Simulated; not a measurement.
# Angle-resolved view of monolayer TbCl, part 3 of 4

How far below the vacuum do the levels of monolayer TbCl lie, and where along the normal do they sit? Spin–orbit coupling is left out of the bands unless a step names it.

DFT, LDA+U, plane-wave PAW, default files, scalar-relativistic.

So far. Step 2 (The crystal that the slab is cut from): This run is spin-polarised, with a net moment of 13.62 μB a cell. At the Fermi level the DOS is 2.23 states/eV a cell, and on the broadened curves Tb 5d holds 74 % of the total there.

In doubt: a part-filled 4f shell, where there is one, can sit in one of many states, so energies may not be the lowest and differences between runs may mislead; derivatives with an open 4f shell can jump between states, which bears on forces and vibrations.

**4. Layer-resolved bands, DOS and potential**

The main run: bands along the zone's path, the projected DOS and the planar potential.

Contents of input.yaml:

```yaml
crystal:
  lattice:
    - [3.7700199867, -3.0e-10, 0.0]
    - [-1.8850099931, 3.2649330814, 0.0]
    - [0.0, 0.0, 21.2916793481]
  atoms:
    - { symbol: Cl, position: [0.3333333333, 0.6666666667, 0.6399559092] }
    - { symbol: Tb, position: [0.0, 0.0, 0.562715096], spin: 6.0 }
    - { symbol: Tb, position: [0.6666666667, 0.3333333333, 0.4372799165], spin: 6.0 }
    - { symbol: Cl, position: [0.3333333333, 0.6666666667, 0.3600490782] }
magnetization:
  spin_polarized: true
kpoints:
  mp_grid: { grid: [12, 12, 1] }
scf:
  occupations: { method: fermi_dirac, width: 0.05 }
  n_extra_bands: 8
hamiltonian:
  xc: lda
  pseudopotentials: { kind: paw }
  hubbard: [{ species: Tb, l: f, u_eff: 6 }]
output:
  forces: true
  write_potential: true
  volumetric_format: []
  efg: { contact_densities: true }
  dos:
    projected: true
    de: 0.05
    e_range: [-30, 12]
    method: { smearing: { sigma: 0.15, scheme: gaussian } }
  eigenstates:
    kpoints:
      - [0.33333333, 0.33333333, 0.0]
      - [0.31666667, 0.31666667, 0.0]
      - [0.3, 0.3, 0.0]
      - [0.28333333, 0.28333333, 0.0]
      - [0.26666667, 0.26666667, 0.0]
      - [0.25, 0.25, 0.0]
      # [... 40 more points ...]
      - [0.36666667, 0.26666667, 0.0]
      - [0.35, 0.3, 0.0]
    e_range: [-8.0, 4.0]
    unfold:
      supercell_matrix: [[1, 0, 0], [0, 1, 0], [0, 0, 1]]
      layers:
        axis: 3
        edges: [0.172182, 0.430619, 0.569386, 0.570573, 0.827823]
```

Command:

```console
$ dft run input.yaml --threads 4 --pin off --max-ram 12288MiB --backend cpu --events-out ev --progress --plain --runs-dir out
```

Numbers of over 12 decimals in the logs are rounded to 6 here.

Log:

```text
Warning: the atoms were moved onto the symmetric positions of the space group found under crystal.symmetry.tolerance 1.0e-5 (fractional; no operation is sought that the atoms, as they stand in a round, miss by more than twice it, and no atom is moved by as much as it), and the run uses the moved positions. Before a round's move an operation carried an atom to 1.06e-4 Å from where it should land, the largest such dist [...]
[...]
Crystal: 4 atoms, lattice volume = 262.076 Å³
Basis set: ecut = 420 eV, 5147 PW (Γ)
Bands: 40, of which v1, the nominal top of the filled ones, is band 26 counted from 1 (25 counted from 0)
Symmetry: 12 space group operations
[...]
k-points: 19 of 144
[...]
SCF iter   1: F=—  HF=-21559.032532 eV  |F-HF|=—  |Δ(HF+E_count)|=         —  Δρ=4.12e-2 (↑1.29e-2 ↓4.12e-2)  dr2=4.63e0  dr2_m=1.27e0  M=13.341 μB ∫|m|=13.342 μB  β_m=0.30  ethr=3.10e-3  ⟨swp⟩=6.6  Hψ=6503  notcnv=0  defer=49
[...]
SCF iter   7: F=—  HF=-21560.059397 eV  |F-HF|=—  |Δ(HF+E_count)|=   6.63e-5  Δρ=4.44e-5 (↑4.44e-5 ↓3.98e-5)  dr2=1.78e-5  dr2_m=2.51e-7  M=13.730 μB ∫|m|=13.762 μB  β_m=0.86  ethr=8.14e-7  ⟨swp⟩=2.1  Hψ=2390  notcnv=0
Bands: 34, of which v1, the nominal top of the filled ones, is band 26 counted from 1 (25 counted from 0)
Symmetry: 2 space group operations
k-points: 43 of 144 (time reversal used)
[...]
SCF iter   1: F=—  HF=-21560.069182 eV  |F-HF|=—  |Δ(HF+E_count)|=         —  Δρ=1.14e-2 (↑7.32e-5 ↓1.14e-2)  dr2=5.39e-2  dr2_m=7.83e-2  M=13.726 μB ∫|m|=13.756 μB  ethr=1.92e-6  ⟨swp⟩=9.9  Hψ=20313  notcnv=0
[...]
SCF iter  10: F=-21560.079800 eV  HF=-21560.079800 eV  |F-HF|=3.10e-9  |Δ(HF+E_count)|=   4.21e-9  Δρ=6.52e-7 (↑2.25e-7 ↓6.52e-7)  dr2=2.46e-10  dr2_m=3.96e-10  M=13.726 μB ∫|m|=13.762 μB  ethr=1.08e-12  ⟨swp⟩=6.4  Hψ=18589  notcnv=0
SCF 1 converged in 10 iterations: F = -21560.079800 eV  dr2 = 2.46e-10
[...]
SCF converged after 17 iterations (7 of them in the search for the orbital order of the open f shells)
an eigenvalue changed by more than its tolerance at an iteration that met the thresholds in force, so the SCF went on 1 time: the last check found none over its tolerance
Magnetization: 13.7260 μB (32.8630 up, 19.1370 down)
Absolute magnetization: 13.7620 μB (∫|ρ↑−ρ↓|, with the PAW one-centre terms)
[...]
Per-site moments (μB) at R_I (Å): [(0.00244625, 1.125301), (6.238181, 1.125301), (6.238181, 1.125301), (0.00244625, 1.125301)]
Free energy (F): -21560.079800 eV
[...]
Internal energy: -21560.062145 eV  (E = F + TS)
E sigma→0 (E₀):  -21560.070973 eV
Entropy (-TS):   -0.017655 eV (-4.414 meV/atom)
Fermi energy:    1.428008 eV
[...]
--- Forces (eV/Å), atoms counted from 1 ---
  atom   1  Cl    -0.00246403    -0.01439307     0.06125237
  atom   2  Tb     0.00246618     0.03234292     0.03413197
  atom   3  Tb     0.00246618    -0.03234292    -0.03413197
  atom   4  Cl    -0.00246403     0.01439307    -0.06125237
  max |Σ_I F_I| component: 4.29e-6 eV/Å
[...]
atom   1  Cl V_zz =    -1.346875   η = 0.0114   by run symmetry: allowed
[...]
atom   2  Tb V_zz =    -5.763973   η = 0.0309   by run symmetry: allowed
[...]
atom   3  Tb V_zz =    -5.763973   η = 0.0309   by run symmetry: allowed
[...]
atom   4  Cl V_zz =    -1.346875   η = 0.0114   by run symmetry: allowed
[...]
--- Band table (eV; the first three rows and the last of 86) ---
  k-point 0 ↑: bands = [... 22 lower, -6.6227, -6.6205, -4.6537, -4.3641, -3.3082, -3.2961, -3.2391, -3.2281, ... 4 higher]
  k-point 1 ↑: bands = [... 22 lower, -6.6263, -6.6217, -4.5798, -4.3117, -3.4319, -3.4087, -3.3112, -3.2418, ... 4 higher]
  k-point 2 ↑: bands = [... 22 lower, -6.6340, -6.6266, -4.3905, -4.1838, -3.8112, -3.7035, -3.3534, -3.2843, ... 4 higher]
  k-point 42 ↓: bands = [... 22 lower, 2.7826, 2.7903, 2.8108, 2.8496, 2.8596, 3.0305, 3.0306, 3.0833, ... 4 higher]
Occupation matrices written to <dir>
```

Run time: 76 s. Hardware: 4 threads of Arm Neoverse V1, shared host; peak memory 1.1 GiB.

This step gave:

```yaml
free_energy: -21560.0798 eV
energy_at_zero_smearing: -21560.0710 eV
smearing_term_ts: 0.01766 eV
fermi_energy: 1.428 eV
magnetization: 13.73 μB
site_moments: 0.002446, 6.238, 6.238, 0.002446 μB
symmetry_operations: 2
share_of_occupied_states_in_no_projected_shell: 0.0048 of the occupied states in the window
dos_at_the_fermi_level: 2.163 states/eV/cell
work_function_upper_face: 4.360 eV
work_function_lower_face: 4.360 eV
```

A(k,E), total, spin up over k along the path and E. Zero: Fermi level.

Values in eV⁻¹, 12 rows by 16 columns, each cell a mean:
```
0.2 0.1 0.2 0.6 1.2 0.4 0.2 0.2 0.9 1.1 0.4 0.3 0.3 0.2 0.2 0.2
2.7 2.4 2.3 1.9 1.3 1.2 1.2 1.2 1.2 1.4 2.1 2.2 2.4 2.5 2.6 2.7
1.4 1.6 1.6 0.9 0.4 0.2 0.2 0.2 0.3 0.5 1.2 1.8 1.7 1.6 1.5 1.4
0.1 0.1 0.3 0.9 1.3 1.1 0.8 1.0 1.2 1.2 0.6 0.2 0.1 0.1 0.1 0.1
0.1 0.1 0.1 0.1 0.1 0.3 0.7 0.5 0.2 0.1 0.1 0.1 0.1 0.1 0.1 0.1
0.1 0.1 0.1 0.1 0.1 0.1 0.1 0.1 0.1 0.1 0.1 0.1 0.1 0.1 0.1 0.1
0.1 0.1 0.1 0.2 0.2 0.3 0.4 0.4 0.3 0.2 0.2 0.2 0.2 0.1 0.1 0.1
1.0 0.9 1.3 2.4 3.0 4.5 4.9 4.9 3.6 2.7 2.6 2.6 2.5 1.9 1.1 1.0
4.6 4.8 4.7 4.8 4.2 1.8 0.9 1.2 3.2 4.5 3.4 3.0 3.0 3.6 4.5 4.6
2.7 2.6 2.3 1.2 1.1 1.8 2.1 2.0 1.5 1.1 2.3 2.6 2.5 2.6 2.6 2.7
0.2 0.2 0.2 0.1 0.1 0.1 0.2 0.1 0.1 0.1 0.2 0.3 0.4 0.3 0.2 0.2
0.1 0.1 0.1 0.1 0.0 0.0 0.1 0.1 0.0 0.0 0.1 0.1 0.1 0.1 0.1 0.1
```
Columns: k along the path (Å⁻¹) from 0 to 2.63; rows upwards: E (eV) from -7.7 to 0.249.

A(k,E), total, spin dn over k along the path and E. Zero: Fermi level.

Ten even steps from '0' (0.0 eV⁻¹) to '9' (9.5 eV⁻¹), each cell a mean:
```
122333222211111222222222222211
222100000001110000001100011222
000111000000000000012221111000
000000111000000001110000000000
000000001110001110000000000000
000000000001110000000000000000
000000000000000000000000000000
000000000000000000000000000000
000000000000000000000000000000
000000000000000000000000000000
000000000000000000000000000000
000000000000000000000000000000
221112222223333333333333332222
333333445689998654322222222233
444566544542224544456666665444
455444575211111246543322234554
544344312333333322343111112345
111110000000000000012333333211
000000000000000000000000000000
000000000000000000000000000000
000000000000000000000000000000
000000000000000000000000000000
```
Columns: k along the path (Å⁻¹) from 0 to 2.63; rows upwards: E (eV) from -7.7 to 0.249.

A(k,E), top over k along the path and E. Zero: Fermi level.

Ten even steps from '0' (0.0 eV⁻¹) to '9' (7.0 eV⁻¹), each cell a mean:
```
000000000000000000000000000000
000000000000000000000000000000
000000000000000000000000000000
000000000000000000000000000000
000000000000000000000000000000
000000000000000000000000000000
000000000000000000000000000000
000000000000000000000000000000
000000000000000000000000000000
000000000000000000000000000000
000000000000000000000000000000
000000000000000000000000000000
000000000111111111111110000000
111111234579997543322111111111
445566655652224654456777776544
566655676311011257654433345665
654445433333333333443111112356
222221000011111000013444444322
000000000000000000000011100000
000000000000000000000000000000
000000000000000000000000000000
000000000000000000000000000000
```
Columns: k along the path (Å⁻¹) from 0 to 2.63; rows upwards: E (eV) from -7.7 to 0.249.

A(k,E), middle over k along the path and E. Zero: Fermi level.

Ten even steps from '_' (0.02 eV⁻¹) to '@' (3.68 eV⁻¹), each cell a mean:
```
----++****++====**++----::----==**++========++++++++++==----
======--::..::--::......::::......--==::::::::::::::--======
------++####==::....::::::::::::....::**####****++++====----
@@@@%%**++++**##==--::::::::::::==**##++==++**####%%%%@@@@@@
::::--==--::....------......------......::====------::::::::
________..----::......::----::......--==::..________________
____________..::----::......::------..______________________
____________________..::----::..____________________________
____________________________________________________________
____________________________________________________________
____________________________________________________________
____________________________________________________________
----------------------==================================----
++++++++++++++++++++**********++====------------------======
......::::::::....::::......::::::::::::::--------::::::....
..........::::::::..__________..::::::::............::::....
......__........::::::::::::::::::......________________....
____________________..........____________..........________
____________________________________________________________
____________________________________________________________
____________________________________________________________
____________________________________________________________
```
Columns: k along the path (Å⁻¹) from 0 to 2.63; rows upwards: E (eV) from -7.7 to 0.249.

Peaks of A(k,E) at the labelled points: for each region the eleven nearest the zero at most, each over 6 % of that point's highest, and the highest may be left out; weight and spread sum the levels within three half widths or 0.3 eV, so near peaks share levels. Peaks of the spectral function, the first 40 of 59 rows:

```csv
point,weight on,E (eV),A (1/eV),weight near the peak,rms spread of levels (eV)
K,total,-5.82,12.15,6,0.131
K,total,-5.54,13.06,6,0.127
K,total,-5.1,11.98,4,0.043
K,total,-4.48,6.883,2,0.004
K,total,-1.08,4.512,3,0.104
K,total,-0.88,7.07,3,0.104
K,total,-0.3,3.689,1,0
K,top,-5.82,5.729,2.851,0.131
K,top,-5.54,6.202,2.861,0.126
K,top,-5.1,5.448,1.832,0.043
K,top,-4.48,1.18,0.296,0.004
K,top,-0.88,0.951,0.388,0.101
K,top,-0.3,0.416,0.107,0
K,middle,-5.08,1.037,0.321,0.043
K,middle,-4.48,4.361,1.358,0.004
K,middle,-1.08,3.354,2.196,0.105
K,middle,-0.88,5.093,2.196,0.105
K,middle,-0.3,2.828,0.779,0
Γ,total,-6.06,4.364,3,0.125
Γ,total,-5.82,7.269,4,0.159
Γ,total,-4.7,24.29,10,0.1
Γ,total,-2.38,3.354,1,0
Γ,total,-1.62,3.392,1,0
Γ,total,-0.82,3.414,1,0
Γ,total,-0.04,3.522,1,0
Γ,top,-6.06,1.696,1.219,0.123
Γ,top,-5.82,3.066,1.67,0.157
Γ,top,-4.7,10.85,4.047,0.076
Γ,top,-0.82,0.736,0.218,0
Γ,middle,-6.08,0.957,0.545,0.13
Γ,middle,-5.82,1.094,0.636,0.16
Γ,middle,-4.7,2.502,1.835,0.12
Γ,middle,-4.46,3.986,1.835,0.12
Γ,middle,-2.38,2.112,0.639,0
Γ,middle,-1.62,2.29,0.684,0
Γ,middle,-0.82,1.902,0.554,0
Γ,middle,-0.04,2.18,0.619,0
M,total,-6.12,9.086,4,0.068
M,total,-5.18,13.41,8,0.12
M,total,-5,14.28,8,0.12
```

The DOS has structure finer than the step of the table below, so its rows give means over 1 eV, whole bins alone (the curve runs from -26.1 to 0.025 eV). Peaks (eV: height): total -23.8: 11.6, -16.6: 11.1, -9.1: 32.0, -5.2: 13.7; Tb 4f -9.1: 31.8, -8.1: 7.17, -4.5: 5.65; Cl 3p -5.2: 11.5; Tb 5d -16.6: 1.00, -5.2: 1.26, -0.9: 3.82; Tb 6s -16.7: 0.414, -5.9: 0.395, -5.3: 0.325, -0.9: 0.434.

* holds the states left over by the projection beside any projected weight of its own. DOS against E, zero at the Fermi level; means over each step; 7 of 8 lines; values in states/eV/cell:

```csv
E (eV),total,Tb 4f,Cl 3p,Tb 5d,Tb 6s,Tb 6p*,Cl 3s
-25,0.00200,0,1.3e-5,2.5e-5,6.0e-6,0,1.8e-5
-24,5.94,0.00184,0.0277,0.0535,0.0176,0,0.0242
-23,0.0656,0,2.5e-4,3.0e-4,9.8e-5,0,1.6e-4
-22,5.85,0.00129,0.0371,0.0670,0.0240,0,0.0519
-21,0.149,0,6.9e-4,7.1e-4,2.2e-4,0,2.3e-4
-20,0,0,0,0,0,0,0
-19,0,0,0,0,0,0,0
-18,0,0,0,0,0,0,0
-17,3.14,0.0148,0.00223,0.258,0.132,0.0873,2.65
-16,0.857,0.00319,4.1e-4,0.0812,0.0168,0.0280,0.727
-15,0,0,0,0,0,0,0
-14,0,0,0,0,0,0,0
-13,0,0,0,0,0,0,0
-12,0,0,0,0,0,0,0
-11,0,0,0,0,0,0,0
-10,0.0143,0.0142,2.3e-5,5.3e-6,2.9e-6,6.5e-5,1.2e-5
-9,12.0,11.9,0.0157,0.00358,0.00176,0.0511,0.0118
-8,2.00,1.99,0.00427,5.9e-4,3.1e-4,0.00652,1.0e-4
-7,0.00145,0,0.00113,2.2e-4,8.1e-5,2.0e-5,0
-6,4.02,0.0358,3.16,0.537,0.228,0.0476,0.0162
-5,8.73,0.985,6.69,0.777,0.144,0.0819,0.0535
-4,1.25,1.04,0.183,0.0215,0.00205,0.00238,8.1e-4
-3,0.00287,0,8.2e-4,8.0e-5,0.00159,2.1e-4,1.8e-4
-2,0.540,7.6e-4,0.123,0.164,0.218,0.0254,0.00865
-1,2.78,0.0101,0.269,2.02,0.338,0.128,0.0194
```

Simulated valence spectra by photon energy, shown to 13 eV, since a deeper line would dwarf them at some energies; the 100 % can be that line's tail at the edge; this run's widths, added to any smearing of the DOS itself: Gaussian 0.1 eV, Lorentzian 0.2 eV plus 0.08 an eV of depth. Intensity against binding energy, zero at the Fermi level; values in % of the maximum within 13 eV:

```csv
binding energy (eV),21.2 eV,100 eV,1486.7 eV,8047.8 eV
-1,1.15,0.447,0.554,2.51
0,11.0,1.10,2.30,13.1
1,39.5,2.05,6.34,43.9
2,6.90,1.57,1.99,11.0
3,4.18,2.31,2.31,5.79
4,13.6,10.9,10.5,16.2
5,93.2,24.8,21.3,51.4
6,53.2,12.4,10.8,31.9
7,8.48,9.34,9.18,14.4
8,5.18,35.3,35.3,37.9
9,8.29,98.4,98.4,98.4
10,2.45,23.0,23.1,27.0
11,1.01,6.42,6.63,12.1
12,-,3.01,3.30,10.3
```

Maxima picked by a test of local sharpness, so broad peaks and shoulders can be missing; peaks within 0.45 eV of a curve's cut are left out. Valence peaks, by row:

```csv
photon energy (eV),binding energy (eV),height (% of the maximum within 13 eV),main shell,its share (%)
21.2,9.05,8.369,Tb 4f,81.29
21.2,5.15,100,Cl 3p,88.18
21.2,0.9,43.83,Tb 5d,87.87
100,9.05,100,Tb 4f,99.71
100,4.5,29.98,Tb 4f,80.59
1487,23.75,15.26,Tb 5p,97.8
1487,22,16.17,Tb 5p,97.04
1487,16.6,7.958,Cl 3s,79.65
1487,9.05,100,Tb 4f,99.57
1487,4.5,28.56,Tb 4f,84.5
1487,0.9,6.933,Tb 5d,76.6
8048,23.75,347.9,Tb 5p,99.39
8048,22,367,Tb 5p,99.1
8048,16.65,92.76,Cl 3s,77.88
8048,9.05,100,Tb 4f,94.63
8048,5.15,53.15,Cl 3p,49.26
8048,0.9,48.04,Tb 5d,76.62
```

The planar mean, electrostatic potential oscillates, so the rows of the table below give means over windows of 1 Å about each position, cut where the curve ends. Its maxima inside the range that stand out by 2 % of the span (Å: eV): 8.3: -4.88, 10.6: 0.494, 13.0: -4.88. Its minima: 7.8: -6.84, 9.3: -13.6, 12.0: -13.6, 13.5: -6.84.

From the Fermi level. Planar mean, electrostatic potential against z; means over each step:

```csv
z (Å),"planar mean, electrostatic potential (eV)"
0,4.36
1,4.36
2,4.36
3,4.36
4,4.36
5,4.35
6,4.14
7,-0.429
8,-5.98
9,-11.0
10,-5.82
11,-2.47
12,-12.0
13,-6.27
14,-3.22
15,3.77
16,4.34
17,4.36
18,4.36
19,4.36
20,4.36
21,4.36
```

Shapes are the site's partial DOS without matrix elements, which overweights lines from ligand s bands. Table of intensity by emission energy less the core level's binding energy, zero at the Fermi level; read off at these points; values in % of the unpolarised maximum:

```csv
emission energy less the core level's binding energy (eV),Cl K-beta,"Cl K-beta, E along x","Cl K-beta, E along y","Cl K-beta, E along z","Cl L2,3"
-26.0,0.162,0.159,0.159,0.169,0.783
-25.0,0.237,0.230,0.230,0.250,1.15
-24.0,0.338,0.330,0.331,0.352,1.73
-23.0,0.373,0.366,0.366,0.388,2.19
-22.0,0.426,0.422,0.422,0.433,3.12
-21.0,0.345,0.350,0.350,0.334,3.36
-20.0,0.276,0.278,0.278,0.272,4.77
-19.0,0.268,0.268,0.268,0.268,8.93
-18.0,0.291,0.288,0.288,0.295,23.0
-17.0,0.338,0.331,0.331,0.352,81.4
-16.0,0.389,0.383,0.383,0.399,61.8
-15.0,0.455,0.455,0.455,0.455,17.6
-14.0,0.558,0.561,0.561,0.552,7.37
-13.0,0.709,0.714,0.714,0.698,3.98
-12.0,0.936,0.946,0.946,0.917,2.49
-11.0,1.30,1.32,1.32,1.27,1.72
-10.0,1.96,2.00,2.00,1.89,1.35
-9.0,3.26,3.35,3.34,3.09,1.50
-8.0,6.05,6.26,6.34,5.54,0.876
-7.0,16.1,17.3,17.4,13.6,0.770
-6.0,62.7,65.5,65.9,56.8,1.72
-5.3,98.9,89.8,88.5,118,4.20
-5.2,99.7,91.5,89.9,118,4.20
-5.0,94.4,90.6,88.4,104,3.38
-4.0,25.4,26.3,27.3,22.7,0.629
-3.0,8.28,8.22,8.34,8.27,0.418
-2.0,6.19,5.64,5.70,7.23,0.847
-1.0,6.79,5.86,5.91,8.58,1.59
0.0,3.02,2.70,2.71,3.51,0.484
1.0,1.32,1.26,1.26,1.42,0.200
```

Sums over each group's atoms; left-over states aren't shared out by site. Site centres, by row:

```csv
group,element,shell,occupied states,centre of occupied part (eV),centre up to the window's top (eV)
layer 1,Cl,3s,1.782,-16.36,-16.36
layer 1,Cl,3p,5.279,-5.267,-5.254
layer 2,Tb,6s,0.585,-5.405,-5.264
layer 2,Tb,5p,5.841,-22.9,-22.9
layer 2,Tb,5d,2.276,-3.942,-3.723
layer 2,Tb,4f,8.005,-8.364,-8.356
layer 3,Tb,6s,0.585,-5.405,-5.264
layer 3,Tb,5p,5.841,-22.9,-22.9
layer 3,Tb,5d,2.276,-3.942,-3.723
layer 3,Tb,4f,8.005,-8.364,-8.356
other layers,Cl,3s,1.782,-16.36,-16.36
other layers,Cl,3p,5.279,-5.267,-5.254
```

(Part 3 of 4 ends here.)

[Logs are printed without paths, hosts, clocks, repeated set-up lines and the standing remarks that a program may print on its own settings, such as how far it seeks lower states.]

[Hosts, paths, dates, database ids (printed as entryN), source tags and the programs' standing remarks are cut or masked in the printed files.]

[Maps of the electrostatic potential energy from the program leave out the sawtooth potential of an applied field or a dipole correction, so their vacuum need not be flat; work functions include it.]
